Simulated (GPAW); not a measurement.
Computed results, one entry a study.

## Dielectric function and optical constants of PbF2 (Fluorocronite)

The structure is cubic, space group Fm-3m (No. 225). Conventional cell: a = 5.927 Å, b = 5.927 Å, c = 5.927 Å, α = 90.00°, β = 90.00°, γ = 90.00°. Nearest to Pb lie 8 F at 2.57 Å. Nearest to F lie 4 Pb at 2.57 Å. Farther neighbours and most contacts between anions are not listed.

```
Pb F
1.0
     0.00000    2.96366    2.96366
     2.96366    0.00000    2.96366
     2.96366    2.96366    0.00000
Pb F
1 2
Direct
  0.00000 0.00000 0.00000
  0.75000 0.75000 0.75000
  0.25000 0.25000 0.25000
```

```
method                                                                                           : DFT, LDA, plane-wave PAW (GPAW data sets), scalar-relativistic, RPA, optical limit (and 2 further levels or steps)
program                                                                                          : GPAW 26.7.0
settings of one run                                                                              : response mesh 16×16×16, line width 0.15 eV, local field cutoff 30 eV, cutoff 450 eV, RPA kernel
cost                                                                                             : 3 runs, 5.3 min in all on 1 thread of Arm Neoverse V1, shared host (the runs of this entry)
notes                                                                                            : The database entry behind the starting cell differs from later determinations by our own check (0.1 to 0.3 % short, probably kX units). In this version of GPAW the matrix elements of the optical limit are incomplete, which can lower ε − 1 by up to a tenth where first-row anions or d states rule, and shift it by more in d metals. Excitons and phonon-assisted transitions are missing; LDA gaps are as a rule too small, which pulls the onset down and ε∞ up, while the missing spin-orbit coupling works the other way with such heavy atoms. Distinct maxima of Im ε, read by a parabola through the highest points, lie at 5.38 eV (4.0), 6.90 eV (4.6), 7.87 eV (6.1) and 9.30 eV (4.0).
electronic dielectric constant ε∞, mean over x, y and z (by symmetry where fewer were run) (RPA) : 3.36
main peak of Im epsilon, first axis                                                              : 7.87 eV
```

At this level (LDA, RPA) PbF2 has ε∞ = 3.36 and n = 1.84 at 1550 nm, and Im ε peaks at 7.9 eV. On the mesh the gap is 4.19 eV and the least direct gap 4.36 eV, so on this mesh the band edges lie at different points.

[Machine, clock and banner lines and Python warnings are left out of the logs.]

[Logs are printed without paths, hosts, clocks, repeated set-up lines and the standing remarks that a program may print on its own settings, such as how far it seeks lower states.]

[Hosts, paths, dates, database ids (printed as entryN), source tags and the programs' standing remarks are cut or masked in the printed files.]
